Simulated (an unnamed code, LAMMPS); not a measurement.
# Which site? a vacancy of Zn in amorphous Zn13Cd21Se12S22 (68 atoms): runs compared

Aim: make a vacancy of Zn at several sites of amorphous Zn13Cd21Se12S22 (68 atoms), relax each, and compare their energies.

Computed with the unnamed code: Kohn-Sham DFT, PBE, PAW (set soft_1, large core), plane waves.

**1. The cell as built**

The cell holds 68 atoms: 13 Zn, 21 Cd, 12 Se and 22 S. Cell: a = 11.980 Å, b = 11.980 Å, c = 11.980 Å, α = 90.0°, β = 90.0°, γ = 90.0°. 68 atoms (13 Zn, 21 Cd, 12 Se, 22 S) placed at random at 4.7 g/cm³, melted at 2500 K for 10 ps at fixed volume with the Stillinger-Weber II-VI potential (Zhou et al., Phys. Rev. B 88, 085309 (2013)). Quenched from 2500 K to 300 K at 100 K/ps and fixed volume, annealed at 700 K for 50 ps, held 5 ps.

Limits known from the start: The quench rate of 100 K/ps is orders of magnitude faster than experiment, which tends to freeze in extra defects. The starting topology of bonds comes from the classical model, and needn't be the one that DFT or experiment would give. Sampling is at Γ alone, for a cell whose shortest periodic width is 12 Å.

**2. The reference run**

The reference is a single point at the end of the relaxation.

Every defect cell starts from the geometry of this run and is relaxed in the fixed cell.

Its input, with most atom lines left out:

```yaml
crystal:
  lattice:
    - [11.9802, 0.0, 0.0]
    - [0.0, 11.9802, 0.0]
    - [0.0, 0.0, 11.9802]
  atoms:
    - { symbol: Zn, position: [0.04092, 0.09623, 0.56002] }
    - { symbol: Zn, position: [0.83776, 0.34842, 0.59031] }
    - { symbol: Zn, position: [0.13065, 0.94271, 0.78682] }
    - { symbol: Zn, position: [0.08013, 0.6182, 0.82516] }
    - { symbol: Zn, position: [1.0e-05, 0.55716, 0.17024] }
    - { symbol: Zn, position: [0.32508, 0.10246, 0.89445] }
    - { symbol: Zn, position: [0.84399, 0.10101, 0.09233] }
    [... atom lines 8 to 68 left out ...]
kpoints:
  mp_grid: { grid: [1, 1, 1] }
hamiltonian:
  xc: pbe
  pseudopotentials: { kind: paw, core: large, paw: { folder: soft_1 } }
scf:
  occupations: { method: fermi_dirac, width: 0.05 }
output:
  forces: true
  stress: true
  populations: intrinsic
  dos:
    method: { smearing: { sigma: 0.1 } }
    de: 0.1
    projected: { site_lists: { Cd: [Cd], S: [S], Se: [Se], Zn: [Zn] } }
  eigenvalues: true
  write_density: true
  write_potential: true
  volumetric_format: npy
  elf: true
```

```
free energy per atom   : -3930.9782 eV/atom
r.m.s. force component : 0.00912 eV/Å
pressure               : 0.6414 GPa
```

Filled and empty levels are parted by 1.07 eV (at Γ alone); a semilocal functional tends to put such gaps too low. In a disordered cell it changes from sample to sample, and tail or defect levels can set it.

**3. The runs**

Each row is one run, on 4 threads of Intel Xeon Platinum 8488C (Sapphire Rapids), shared host. The free energy is the program's total, comparable only between runs with the same functional, potentials and atoms.

```
                                 run  atoms    outcome  ionic steps, all passes  free energy (eV)     time  host memory (GiB)
           Single point at the start     68  converged                        -       -267296.726     32 s                2.5
                          Relaxation     68  converged                       30       -267306.520  6.1 min                2.6
Single point at the relaxed geometry     68  converged                        -       -267306.520     28 s                2.6
            Vacancy of Zn, site Zn12     67  converged                        9       -263987.696  2.5 min                2.6
             Vacancy of Zn, site Zn7     67  converged                       23       -263986.363  6.8 min                2.6
             Vacancy of Zn, site Zn8     67  converged                       21       -263986.876  6.1 min                2.6
             Vacancy of Zn, site Zn5     67  converged                       21       -263987.313  5.8 min                2.6
            Vacancy of Zn, site Zn11     67  converged                       13       -263986.599  3.5 min                2.6
```

In some runs the program notes that potentials were chosen by core size.

The surroundings of site Zn12, the cheapest one, after relaxation: 10 atoms, nearest first, with positions taken from that point. Atoms keep their numbers of the cell before the removal, where the removed atom was number 12.

```
atom      x      y      z  distance (Å)  bonds
 S63  -1.47   0.97  -1.02          2.03      3
 S67   0.28   0.36   2.21          2.26      3
 Zn3  -1.98   0.37   2.24          3.01      3
Cd31   2.54  -0.29  -1.80          3.13      3
Cd34   0.78  -3.02   0.88          3.24      3
 S50   2.80  -2.23  -0.30          3.60      4
Cd28  -0.18   2.96  -2.05          3.60      4
Cd30  -2.66  -0.43  -2.65          3.77      4
 S58   0.35   3.80   0.32          3.83      3
 Zn1  -3.14   2.25  -0.24          3.87      3
```

The column of bonds counts only the pairs S-S within 2.37 Å, S-Cd within 2.93 Å, S-Se within 2.54 Å, S-Zn within 2.88 Å, Cd-Se within 3.33 Å, Se-Se within 2.71 Å, Se-Zn within 3.18 Å; other neighbours, such as metal atoms beside each other in a compound, aren't counted, and periodic images can show an atom twice.

**4. The sites compared**

All these cells hold the same atoms, so their energies can be compared with no chemical potential.

```
site  neighbours  mean distance (Å)  atoms within 6 Å  energy over the best site (eV)  before relaxation (eV)  gain on relaxing (eV)
Zn12          S2               2.36                32                            0.00                    0.00                   1.04
 Zn5        Se2S               2.55                37                            0.38                    1.01                   1.67
 Zn8          S4               2.32                37                            0.82                    2.31                   2.53
Zn11        SeS3               2.42                33                            1.10                    2.08                   2.02
 Zn7          S4               2.37                36                            1.33                    2.40                   2.11
```

Neighbours are those of the relaxed host within 2.83 Å (S-Zn), 3.02 Å (Zn-Se); other pairs aren't counted.

**5. Outcome**

The cheapest site is Zn12 (2 neighbours, S2); the dearest, Zn7 (4 neighbours, S4), costs 1.3 eV more. By coordination the energies over the best site are 0.00 eV with 2 neighbours, 0.38 eV with 3 neighbours and 0.82 to 1.33 eV with 4 neighbours. At Zn8 (largest move 1.6 Å) and Zn7 (largest move 1.5 Å) other atoms changed place, so the end state is more than the plain defect. Relaxation gains 1.0 to 2.5 eV and leaves the best site the same.

**Limits.** Defects are neutral and interact with their images. In a disordered cell the relaxation can also rearrange atoms far from the site. Only 5 of the 13 Zn sites were tried; unless symmetry makes the others alike to these, a cheaper one may exist.

The DFT runs together took 32 min of wall time.

[Logs are printed without paths, hosts, clocks, repeated set-up lines and the standing remarks that a program may print on its own settings, such as how far it seeks lower states.]

[Hosts, paths, dates, database ids (printed as entryN), source tags and the programs' standing remarks are cut or masked in the printed files.]
